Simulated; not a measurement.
# V_K-H (+1) in a 54-atom cell of KF (Fm-3m)

Wanted: the geometry of V_K-H at charge +1 in KF (Fm-3m), and the states that it brings. We take a cell of 54 host atoms with 1 K taken out and 1 H put in.

Program: an electronic-structure code. Level of theory: plane-wave PAW DFT, PBEsol and r2SCAN; relaxation and single points of a defect supercell at fixed charge in a uniform background. Results are calculated unless marked as measured.

## (1) Starting point

The cell holds 54 atoms: 26 K, 27 F and 1 H. Its edges and angles: a = 11.262 Å, b = 11.262 Å, c = 11.262 Å, α = 60.0°, β = 60.0°, γ = 60.0°. It derives from KF (space group Fm-3m). Nearest the centre at fractional (0.667, 0.667, 0.333): H54 at 1.65 Å, F28 at 2.65 Å, F34 at 2.65 Å, F32 at 2.65 Å, F44 at 2.65 Å, F46 at 2.65 Å, F50 at 2.65 Å, K13 at 3.75 Å. The cell carries charge +1.

The host's dielectric constants go in as inputs: 2.02 for the electrons alone, 6.21 with the ions, from a response run on this crystal (DFPT, PBEsol) at that run's own cell.

The cell's shortest repeat is 11.3 Å.

Spin is on, and the cell's moment is fixed at 1 μB.

## (2) Relaxation, PBEsol

Each atom starts 0.05 Å or so off its site in a random direction: a symmetric start keeps its symmetry, and would miss off-centre moves and Jahn–Teller distortions. Forces are taken at one point at (¼, ¼, ¼). The cell holds 1 electron fewer than the neutral one, with a uniform background that keeps it neutral on the whole. The electron count is odd, so at least one spin is unpaired; this run locks the moment at 1 μB.

A first try with fixed occupations did not converge (443 cycles in all, 12 min). This run has a Fermi–Dirac width of 0.01 eV.

Input file qp1_M1.relax_smeared/input.yaml:

```yaml
crystal:
  lattice:
    - [0.0, 7.9632402, 7.9632402]
    - [7.9632402, 0.0, 7.9632402]
    - [7.9632402, 7.9632402, 0.0]
  atoms:
    - { symbol: K, position: [0.0, 0.0, 0.0] }
    - { symbol: F, position: [0.16666667, 0.16666667, 0.16666667] }
    - { symbol: K, position: [0.0, 0.0, 0.33333333] }
    - { symbol: F, position: [0.16666667, 0.16666667, 0.5] }
    - { symbol: K, position: [0.0, 0.0, 0.66666667] }
    - { symbol: F, position: [0.16666667, 0.16666667, 0.83333333] }
    - { symbol: K, position: [0.0, 0.33333333, 0.0] }
    - { symbol: F, position: [0.16666667, 0.5, 0.16666667] }
    - { symbol: K, position: [0.0, 0.33333333, 0.33333333] }
    - { symbol: F, position: [0.16666667, 0.5, 0.5] }
    - { symbol: K, position: [0.0, 0.33333333, 0.66666667] }
    - { symbol: F, position: [0.16666667, 0.5, 0.83333333] }
    - { symbol: K, position: [0.0, 0.66666667, 0.0] }
    - { symbol: F, position: [0.16666667, 0.83333333, 0.16666667] }
    - { symbol: K, position: [0.0, 0.66666667, 0.33333333] }
    - { symbol: F, position: [0.16666667, 0.83333333, 0.5] }
    - { symbol: K, position: [0.0, 0.66666667, 0.66666667] }
    - { symbol: F, position: [0.16666667, 0.83333333, 0.83333333] }
    - { symbol: K, position: [0.33333333, 0.0, 0.0] }
    - { symbol: F, position: [0.5, 0.16666667, 0.16666667] }
    - { symbol: K, position: [0.33333333, 0.0, 0.33333333] }
    - { symbol: F, position: [0.5, 0.16666667, 0.5] }
    - { symbol: K, position: [0.33333333, 0.0, 0.66666667] }
    - { symbol: F, position: [0.5, 0.16666667, 0.83333333] }
    - { symbol: K, position: [0.33333333, 0.33333333, 0.0] }
    - { symbol: F, position: [0.5, 0.5, 0.16666667] }
    - { symbol: K, position: [0.33333333, 0.33333333, 0.33333333] }
    - { symbol: F, position: [0.5, 0.5, 0.5] }
    - { symbol: K, position: [0.33333333, 0.33333333, 0.66666667] }
    - { symbol: F, position: [0.5, 0.5, 0.83333333] }
    - { symbol: K, position: [0.33333333, 0.66666667, 0.0] }
    - { symbol: F, position: [0.5, 0.83333333, 0.16666667] }
    - { symbol: K, position: [0.33333333, 0.66666667, 0.33333333] }
    - { symbol: F, position: [0.5, 0.83333333, 0.5] }
    - { symbol: K, position: [0.33333333, 0.66666667, 0.66666667] }
    - { symbol: F, position: [0.5, 0.83333333, 0.83333333] }
    - { symbol: K, position: [0.66666667, 0.0, 0.0] }
    - { symbol: F, position: [0.83333333, 0.16666667, 0.16666667] }
    - { symbol: K, position: [0.66666667, 0.0, 0.33333333] }
    - { symbol: F, position: [0.83333333, 0.16666667, 0.5] }
    - { symbol: K, position: [0.66666667, 0.0, 0.66666667] }
    - { symbol: F, position: [0.83333333, 0.16666667, 0.83333333] }
    - { symbol: K, position: [0.66666667, 0.33333333, 0.0] }
    - { symbol: F, position: [0.83333333, 0.5, 0.16666667] }
    - { symbol: K, position: [0.66666667, 0.33333333, 0.33333333] }
    - { symbol: F, position: [0.83333333, 0.5, 0.5] }
    - { symbol: K, position: [0.66666667, 0.33333333, 0.66666667] }
    - { symbol: F, position: [0.83333333, 0.5, 0.83333333] }
    - { symbol: K, position: [0.66666667, 0.66666667, 0.0] }
    - { symbol: F, position: [0.83333333, 0.83333333, 0.16666667] }
    - { symbol: F, position: [0.83333333, 0.83333333, 0.5] }
    - { symbol: K, position: [0.66666667, 0.66666667, 0.66666667] }
    - { symbol: F, position: [0.83333333, 0.83333333, 0.83333333] }
    - { symbol: H, position: [0.562789, 0.562789, 0.437211] }
  host:
    repeats: [3, 3, 3]
    atoms:
      - { symbol: K, position: [0.0, 0.0, 0.0] }
      - { symbol: F, position: [0.5, 0.5, 0.5] }
total_charge: 1
basis:
  ecutwfc: 420
  xc_grid: 2
hamiltonian:
  xc: pbesol
  pseudopotentials: { kind: paw, paw: { folder: soft_1 }, xc_functional: pbe }
kpoints:
  mp_grid: { grid: [1, 1, 1], shift: [0.25, 0.25, 0.25] }
magnetization:
  spin_polarized: true
  initial_magnetization: 1
  spin_locking: { lock_magnetization: hard }
scf:
  occupations: { method: fermi_dirac, width: 0.01 }
  max_iter: 80
output:
  forces: true
  charged_corrections:
    epsilon: 2.02
    static_epsilon: 6.21
    defect_position: [0.666667, 0.666667, 0.333333]
relax:
  f_tol: 0.02
  max_steps: 80
  random_displacement: { amplitude: 0.05, seed: 6780 }
checkpoint:
  write: "../qp1_M1.relax_smeared.run"
  compress: false
  write_wavefunctions: true
  write_every: 100000
```

The run is started by

```
dft run input.yaml --threads 4 --pin off --max-ram 7536MiB --backend cpu --events-out ev --progress --plain --runs-dir out
```

Numbers of over 12 decimals in the logs are rounded to 6 here.

The log of the run:

```text
[... repeated set-up lines and file paths are left out, and long positions are rounded to six places ...]
Engine: dft, aarch64-unknown-linux-gnu
Pseudopotentials: kind: paw
Pseudopotential: K, paw, valence charge 9, recommended cutoff 420 eV (normal), soft_1/K.paw
Pseudopotential: F, paw, valence charge 7, recommended cutoff 420 eV (normal), soft_1/F.paw
Pseudopotential: H, paw, valence charge 1, recommended cutoff 420 eV (normal), soft_1/H.paw
Functional definition: PBEsol
  exchange = pbesol_x
  correlation = pbesol_c
Crystal: 54 atoms, lattice volume = 1009.949 Å³
Basis set: ecut = 420 eV, 19795 PW (Γ), exchange–correlation on 160×160×160 points (8 copies of the dense FFT grid, shifted against one another)
Bands: 266, of which v1, the nominal top of the filled ones, is band 212 counted from 1 (211 counted from 0)
Symmetry: 1 space group operations
k-points: 1
Non-local potential: K, projectors of the file, l = 0: 3, l = 1: 2, l = 2: 2
Non-local potential: F, projectors of the file, l = 0: 2, l = 1: 2, l = 2: 1
Non-local potential: H, projectors of the file, l = 0: 2, l = 1: 1
PAW form: soft (Blöchl's): semilocal exchange-correlation on the pseudo side does not see the compensation charge
PAW frozen core: K, regenerated for the run's functional, and the local potential with it (the file was generated under x = pbe(κ = 0.804, μ = 0.219515), c = pbe(β = 0.066725))
PAW frozen core: F, regenerated for the run's functional, and the local potential with it (the file was generated under x = pbe(κ = 0.804, μ = 0.219515), c = pbe(β = 0.066725))
PAW one-centre angular grid: K, 110 points (default); XC on 64 Gauss nodes
PAW one-centre angular grid: F, 110 points (default); XC on 64 Gauss nodes
PAW one-centre angular grid: H, 110 points (default); XC on 64 Gauss nodes
Initial density: superposition of atomic densities (chi_scale 0.1, normalization cell, long waves kept (reshape's long-wave potential 0.36 eV rms))
Starting moments: Σ|m| = 1 μB on 54 of 54 sites
Initial wavefunctions: pseudopotential atomic-orbital guess
Functional: x = pbesol(κ = 0.804, μ = 0.123457), c = pbesol(β = 0.046)
SCF iter   1: F=—  HF=-61203.226038 eV  |F-HF|=—  |Δ(HF+E_count)|=         —  Δρ=1.02e-1 (↑9.96e-2 ↓1.02e-1)  dr2=3.73e2  dr2_m=3.18e-1  M=1.000 μB ∫|m|=1.092 μB  β_m=0.30  ethr=3.10e-3  ⟨swp⟩=8.0  Hψ=2392  notcnv=0  defer=58
preconditioner: auto → Resta (q_TF=auto, 2.360 Å⁻¹)  ε∞=3.3  [insulator: Δε(μ)=0.074 eV  Ē_g=14.871 eV  σ=0.010 eV  W_gap=0.95  n_scr=228 (ndim 8)  ℏωp=22.5 eV  f_vac=0.007  D(μ)=4.67/eV (n_scr^D=14)  ε∞_Penn≈3.3]
spin=Collinear: Resta preconditioning applied to the charge; magnetization (m = ρ↑ − ρ↓) channel mixes plain (no charge-response kernel on spin).
SCF iter   2: F=—  HF=-61123.638111 eV  |F-HF|=—  |Δ(HF+E_count)|=    7.96e1  Δρ=3.38e-2 (↑2.11e-2 ↓3.38e-2)  dr2=3.70e1  dr2_m=1.57e0  M=1.000 μB ∫|m|=1.104 μB  β_m=0.33  ethr=3.10e-3  ⟨swp⟩=4.0  Hψ=1244  notcnv=0  defer=92
SCF iter   3: F=—  HF=-61117.402378 eV  |F-HF|=—  |Δ(HF+E_count)|=    6.24e0  Δρ=2.57e-2 (↑1.46e-2 ↓2.57e-2)  dr2=1.79e1  dr2_m=7.97e-1  M=1.000 μB ∫|m|=1.119 μB  β_m=0.37  ethr=3.10e-3  ⟨swp⟩=4.0  Hψ=1114  notcnv=0  defer=90
SCF iter   4: F=—  HF=-61114.370538 eV  |F-HF|=—  |Δ(HF+E_count)|=    3.03e0  Δρ=2.68e-2 (↑9.08e-3 ↓2.68e-2)  dr2=1.27e1  dr2_m=1.39e0  M=1.000 μB ∫|m|=1.136 μB  β_m=0.45  ethr=3.10e-3  ⟨swp⟩=4.0  Hψ=1034  notcnv=0  defer=90
SCF iter   5: F=—  HF=-61114.106082 eV  |F-HF|=—  |Δ(HF+E_count)|=   2.64e-1  Δρ=2.76e-2 (↑8.50e-3 ↓2.76e-2)  dr2=1.13e1  dr2_m=1.24e0  M=1.000 μB ∫|m|=1.132 μB  β_m=0.40  ethr=3.01e-3  ⟨swp⟩=4.0  Hψ=1020  notcnv=0  defer=90
SCF iter   6: F=—  HF=-61113.095050 eV  |F-HF|=—  |Δ(HF+E_count)|=    1.01e0  Δρ=1.78e-2 (↑3.87e-3 ↓1.78e-2)  dr2=3.82e0  dr2_m=6.61e-1  M=1.000 μB ∫|m|=1.150 μB  β_m=0.50  ethr=2.67e-3  ⟨swp⟩=6.0  Hψ=1038  notcnv=0  defer=90
SCF iter   7: F=—  HF=-61112.946243 eV  |F-HF|=—  |Δ(HF+E_count)|=   1.49e-1  Δρ=1.99e-2 (↑3.65e-3 ↓1.99e-2)  dr2=4.98e0  dr2_m=8.33e-1  M=1.000 μB ∫|m|=1.150 μB  β_m=0.47  ethr=9.03e-4  ⟨swp⟩=2.0  Hψ=1000  notcnv=0  defer=90
SCF iter   8: F=—  HF=-61113.239773 eV  |F-HF|=—  |Δ(HF+E_count)|=   2.94e-1  Δρ=2.67e-2 (↑2.08e-3 ↓2.67e-2)  dr2=8.06e0  dr2_m=1.55e0  M=1.000 μB ∫|m|=1.180 μB  β_m=0.46  ethr=9.03e-4  ⟨swp⟩=5.0  Hψ=919  notcnv=0  defer=90
SCF iter   9: F=—  HF=-61112.920752 eV  |F-HF|=—  |Δ(HF+E_count)|=   3.19e-1  Δρ=1.34e-2 (↑9.85e-4 ↓1.34e-2)  dr2=2.27e0  dr2_m=4.13e-1  M=1.000 μB ∫|m|=1.160 μB  β_m=0.42  ethr=9.03e-4  ⟨swp⟩=3.0  Hψ=651  notcnv=0  defer=90
SCF iter  10: F=—  HF=-61112.830811 eV  |F-HF|=—  |Δ(HF+E_count)|=   8.99e-2  Δρ=1.03e-2 (↑1.30e-3 ↓1.03e-2)  dr2=1.29e0  dr2_m=2.48e-1  M=1.000 μB ∫|m|=1.113 μB  β_m=0.48  ethr=5.36e-4  ⟨swp⟩=2.0  Hψ=623  notcnv=0  defer=90
SCF iter  11: F=—  HF=-61112.813262 eV  |F-HF|=—  |Δ(HF+E_count)|=   1.75e-2  Δρ=9.86e-3 (↑1.65e-3 ↓9.86e-3)  dr2=1.18e0  dr2_m=2.11e-1  M=1.000 μB ∫|m|=1.106 μB  β_m=0.44  ethr=3.06e-4  ⟨swp⟩=4.5  Hψ=844  notcnv=0  defer=90
SCF iter  12: F=—  HF=-61112.793567 eV  |F-HF|=—  |Δ(HF+E_count)|=   1.97e-2  Δρ=1.31e-2 (↑9.56e-4 ↓1.31e-2)  dr2=1.91e0  dr2_m=3.88e-1  M=1.000 μB ∫|m|=1.106 μB  β_m=0.38  ethr=2.79e-4  ⟨swp⟩=2.5  Hψ=550  notcnv=0  defer=90
SCF iter  13: F=—  HF=-61112.755551 eV  |F-HF|=—  |Δ(HF+E_count)|=   3.80e-2  Δρ=8.57e-3 (↑6.17e-4 ↓8.57e-3)  dr2=9.51e-1  dr2_m=1.72e-1  M=1.000 μB ∫|m|=1.095 μB  β_m=0.35  ethr=2.79e-4  ⟨swp⟩=1.0  Hψ=442  notcnv=0  defer=90
SCF iter  14: F=—  HF=-61112.783717 eV  |F-HF|=—  |Δ(HF+E_count)|=   2.82e-2  Δρ=1.43e-2 (↑8.85e-4 ↓1.43e-2)  dr2=2.61e0  dr2_m=4.53e-1  M=1.000 μB ∫|m|=1.102 μB  β_m=0.21  ethr=2.25e-4  ⟨swp⟩=3.5  Hψ=554  notcnv=0  defer=90  recentre
SCF iter  15: F=—  HF=-61112.773864 eV  |F-HF|=—  |Δ(HF+E_count)|=   9.85e-3  Δρ=1.34e-2 (↑5.59e-4 ↓1.34e-2)  dr2=2.24e0  dr2_m=4.15e-1  M=1.000 μB ∫|m|=1.101 μB  β_m=0.15  ethr=2.25e-4  ⟨swp⟩=1.0  Hψ=442  notcnv=0  defer=90
SCF iter  16: F=—  HF=-61112.777847 eV  |F-HF|=—  |Δ(HF+E_count)|=   3.98e-3  Δρ=1.16e-2 (↑7.79e-4 ↓1.16e-2)  dr2=1.65e0  dr2_m=2.87e-1  M=1.000 μB ∫|m|=1.101 μB  β_m=0.11  ethr=2.25e-4  ⟨swp⟩=1.5  Hψ=446  notcnv=0  defer=90
SCF iter  17: F=—  HF=-61112.744859 eV  |F-HF|=—  |Δ(HF+E_count)|=   3.30e-2  Δρ=3.95e-3 (↑4.94e-4 ↓3.95e-3)  dr2=1.75e-1  dr2_m=3.32e-2  M=1.000 μB ∫|m|=1.061 μB  β_m=0.10  ethr=2.25e-4  ⟨swp⟩=1.0  Hψ=442  notcnv=0  defer=90
SCF iter  18: F=—  HF=-61112.740821 eV  |F-HF|=—  |Δ(HF+E_count)|=   4.04e-3  Δρ=3.07e-3 (↑4.19e-4 ↓3.07e-3)  dr2=9.50e-2  dr2_m=2.26e-2  M=1.000 μB ∫|m|=1.057 μB  β_m=0.29  ethr=4.13e-5  ⟨swp⟩=3.5  Hψ=452  notcnv=0  defer=91
[...]
SCF iter  28: F=—  HF=-61114.227047 eV  |F-HF|=—  |Δ(HF+E_count)|=   1.53e-8  Δρ=3.86e-6 (↑6.43e-7 ↓3.86e-6)  dr2=2.11e-7  dr2_m=3.34e-8  M=1.000 μB ∫|m|=1.048 μB  β_m=0.21  ethr=3.53e-11  ⟨swp⟩=2.0  Hψ=482  notcnv=0  defer=98
iter 29 did not close the SCF: its close was put off for a magnetic moment that had not settled (scf_convergence_deferred on its scf_iter line)
SCF iter  29: F=-61114.227047 eV  HF=-61114.227047 eV  |F-HF|=1.23e-8  |Δ(HF+E_count)|=   1.29e-8  Δρ=1.47e-6 (↑5.71e-7 ↓1.47e-6)  dr2=2.98e-8  dr2_m=4.84e-9  M=1.000 μB ∫|m|=1.048 μB  β_m=0.35  ethr=2.36e-11  ⟨swp⟩=2.0  Hψ=1018  notcnv=0
iter 30 did not close the SCF: its close was put off for a magnetic moment that had not settled (scf_convergence_deferred on its scf_iter line)
SCF iter  30: F=-61114.227047 eV  HF=-61114.227047 eV  |F-HF|=6.77e-9  |Δ(HF+E_count)|=   2.04e-9  Δρ=1.16e-6 (↑3.23e-7 ↓1.16e-6)  dr2=1.69e-8  dr2_m=3.34e-9  M=1.000 μB ∫|m|=1.048 μB  β_m=0.53  ethr=7.05e-12  ⟨swp⟩=2.0  Hψ=991  notcnv=0
iter 31 did not close the SCF: its close was put off for a magnetic moment that had not settled (scf_convergence_deferred on its scf_iter line)
SCF iter  31: F=-61114.227047 eV  HF=-61114.227047 eV  |F-HF|=3.19e-8  |Δ(HF+E_count)|=   2.78e-9  Δρ=1.76e-6 (↑2.22e-7 ↓1.76e-6)  dr2=3.93e-8  dr2_m=6.93e-9  M=1.000 μB ∫|m|=1.048 μB  β_m=0.45  ethr=4.00e-12  ⟨swp⟩=1.5  Hψ=1246  notcnv=0  recentre
iter 32 did not close the SCF: its close was put off for a magnetic moment that had not settled (scf_convergence_deferred on its scf_iter line)
SCF iter  32: F=-61114.227047 eV  HF=-61114.227047 eV  |F-HF|=1.91e-8  |Δ(HF+E_count)|=  5.53e-10  Δρ=1.44e-6 (↑1.72e-7 ↓1.44e-6)  dr2=2.47e-8  dr2_m=4.77e-9  M=1.000 μB ∫|m|=1.048 μB  β_m=0.39  ethr=4.00e-12  ⟨swp⟩=2.0  Hψ=976  notcnv=0
iter 33 did not close the SCF: its close was put off for a magnetic moment that had not settled (scf_convergence_deferred on its scf_iter line)
SCF iter  33: F=-61114.227047 eV  HF=-61114.227047 eV  |F-HF|=1.33e-8  |Δ(HF+E_count)|=  1.89e-10  Δρ=1.12e-6 (↑1.39e-7 ↓1.12e-6)  dr2=1.69e-8  dr2_m=2.77e-9  M=1.000 μB ∫|m|=1.048 μB  β_m=0.29  ethr=4.00e-12  ⟨swp⟩=2.0  Hψ=977  notcnv=0
iter 34 did not close the SCF: its close was put off for a magnetic moment that had not settled (scf_convergence_deferred on its scf_iter line)
SCF iter  34: F=-61114.227047 eV  HF=-61114.227047 eV  |F-HF|=1.72e-9  |Δ(HF+E_count)|=  2.91e-10  Δρ=4.82e-7 (↑1.29e-7 ↓4.82e-7)  dr2=3.68e-9  dr2_m=4.95e-10  M=1.000 μB ∫|m|=1.048 μB  β_m=0.28  ethr=3.99e-12  ⟨swp⟩=1.0  Hψ=974  notcnv=0
SCF iter  35: F=-61114.227047 eV  HF=-61114.227047 eV  |F-HF|=2.40e-10  |Δ(HF+E_count)|=  3.20e-10  Δρ=1.74e-7 (↑9.30e-8 ↓1.74e-7)  dr2=1.32e-9  dr2_m=5.37e-11  M=1.000 μB ∫|m|=1.048 μB  ethr=1.00e-12  ⟨swp⟩=1.0  Hψ=974  notcnv=0
SCF 18 converged in 35 iterations: F = -61114.227047 eV  dr2 = 1.32e-9
relax step  18: F+E_penalty+E_count = -61114.22704747 eV  Δ(F+E_penalty+E_count) = -5.242e-4 eV  max|allowed force component| = 1.613e-2 eV/Å  Δτ_max = 0.0231 Å  (35 SCF iters, accepted)
NSCF: frozen V_eff on 1 k-points
the band table was solved once a step of the walk had ended and its energy, with any forces and stress, was formed, with the checks that follow a solve (2116 applications of the Hamiltonian). They found nothing against the state; [...]
SCF converged after 35 iterations
Stability checked in part: among states of this total moment the steps that led to this state did not find it unstable. No probe was made; neither looks for a lower state of another moment (fixed_total_moment; see scf.lower_state_search)
Magnetization: 1.0000 μB (212.0000 up, 211.0000 down)
Absolute magnetization: 1.0485 μB (∫|ρ↑−ρ↓|, with the PAW one-centre terms)
Spin contamination: 0.0005 ħ² per cell (⟨S²⟩ above its minimum at these occupations)
Per-site moments (μB) at R_I (Å): [(0.000930764, 1.036503), (0.041247, 1.084250), (-5.08501860901831e-6, 1.092708), [... 51 left out ...]
Free energy (F): -61114.227047 eV
Harris-Foulkes:  -61114.227047 eV  (|F-HF|=2.40e-10)
Internal energy: -61114.207078 eV  (E = F + TS)
E sigma→0 (E₀):  -61114.217063 eV
Entropy (-TS):   -0.019970 eV (-0.370 meV/atom)
Fermi energy:    1.209192 (↑ 4.338194, ↓ 1.209142) eV
--- Per-component energies (eV) ---
  E_band       = -3368.236474
  E_kinetic    = 11978.259779
  E_local      = -30153.265603  (includes V_loc(G=0)·N_el)
  E_nonlocal   = 2711.486639
  E_hartree    = 10885.044627
  E_xc         = -5554.176047
  E_vxc        = -6948.935814  (∫ρ·V_xc dr)
  E_paw        = -25152.488427  (= ΣΔE_a)
  E_vpaw       = -2725.889025  (= ΣTr[D̂ρ^β])
  E_aug_tail   = 0.017915  (compensation charges beyond the density's cutoff)
  E_ewald      = -25833.036929
  E_core_change = 3.950969  (= ΣΔE_core)
  E_smearing   = -0.019970  (= −TS)
  E_closure    = 0.000000  (closes the sum)
  E_deformation_potential = 12.691020  (in the stress; not in F)
  Σ components = -61114.227047   (vs F -61114.227047, Δ=0.00e0)
--- Forces (eV/Å), atoms counted from 1 ---
  atom   1  K     -0.00083782     0.00147517    -0.00449449
  atom   2  F     -0.00052179    -0.00056240     0.00024108
  [... 25 atoms left out ...]
  atom  28  F     -0.00500174    -0.00011826     0.01612629
  [... 3 atoms left out ...]
  atom  32  F      0.00035263     0.00053863    -0.00048194
  atom  33  K      0.00099081    -0.00585126    -0.00106713
  atom  34  F     -0.00994606     0.00063847    -0.00425450
  [... 9 atoms left out ...]
  atom  44  F     -0.00197435     0.00014722     0.00103311
  atom  45  K     -0.00183164    -0.00038896     0.00008580
  atom  46  F      0.00030952    -0.00201767    -0.00034711
  atom  47  K     -0.00264166     0.00876493    -0.00176952
  [... 2 atoms left out ...]
  atom  50  F      0.00028421     0.00003487    -0.00007006
  [... 3 atoms left out ...]
  atom  54  H      0.01014867     0.00035793    -0.01042265
  max |Σ_I F_I| component: 8.58e-6 eV/Å
--- Charged-cell corrections in eV (Makov–Payne, q = +1.000 e, ε = 6.210) ---
  F (periodic)     = -61114.227047  (uncorrected; the corrections below are reported, never added to it)
  E_corr1          = +0.333762  (monopole, q²α_M/2εL)
  F Makov-Payne    = -61113.893286  (F + E_corr1; no measured alignment; for a localised charge, not one spread in a band: unchecked)
  no potential alignment in this run, which stands beside a crystal: run the host's input off dft write-host-input, and read the two finished runs by dft place-levels (neither reads a slab, a wire or a sheet, whose cell leaves a vacuum)
--- Band table (eV) ---
  k-point 0 ↑: bands = ["-24.8703", "-24.8503", "-24.6908", "-24.6744", [... 258 left out ...] "11.8366", "11.8501", "11.9184", "12.0998"]
  k-point 0 ↓: bands = ["-24.8701", "-24.8502", "-24.6908", "-24.6745", [... 258 left out ...] "11.8417", "11.8544", "11.9224", "12.1016"]
--- Relaxed structure (18 steps of the walk, 17 accepted, 0 SCFs on fresh bases) ---
  F+E_penalty+E_count = -61114.22704747 eV   max|allowed force component| = 1.613e-2 eV/Å
  atoms:
    - { symbol: K, position: [0.002781, 0.004190, -0.003112] }
    - { symbol: F, position: [0.165855, 0.161796, 0.167096] }
    [... 25 atoms left out ...]
    - { symbol: F, position: [0.519459, 0.565153, 0.479847] }
    [... 3 atoms left out ...]
    - { symbol: F, position: [0.487851, 0.847124, 0.148055] }
    - { symbol: K, position: [0.334807, 0.674105, 0.328936] }
    - { symbol: F, position: [0.518715, 0.770161, 0.480484] }
    [... 9 atoms left out ...]
    - { symbol: F, position: [0.845548, 0.483935, 0.153964] }
    - { symbol: K, position: [0.671391, 0.335669, 0.328130] }
    - { symbol: F, position: [0.851374, 0.483319, 0.511547] }
    - { symbol: K, position: [0.670205, 0.338403, 0.664581] }
    [... 2 atoms left out ...]
    - { symbol: F, position: [0.845525, 0.845909, 0.153640] }
    [... 3 atoms left out ...]
    - { symbol: H, position: [0.529522, 0.667258, 0.469693] }
```

Wall time 18 min (4 threads of Arm Neoverse V1, shared host); peak memory 3 GiB.

(Continued in part 2 of 2.)

[Logs are printed without paths, hosts, clocks, repeated set-up lines and the standing remarks that a program may print on its own settings, such as how far it seeks lower states.]

[Hosts, paths, dates, database ids (printed as entryN), source tags and the programs' standing remarks are cut or masked in the printed files.]

[A defect's name tells the site on which it was built; relaxed atoms can leave that site.]

[For some hosts the program warned that the k-mesh of the response run may be too coarse for force constants and the static dielectric constant; such warnings are not shown here.]
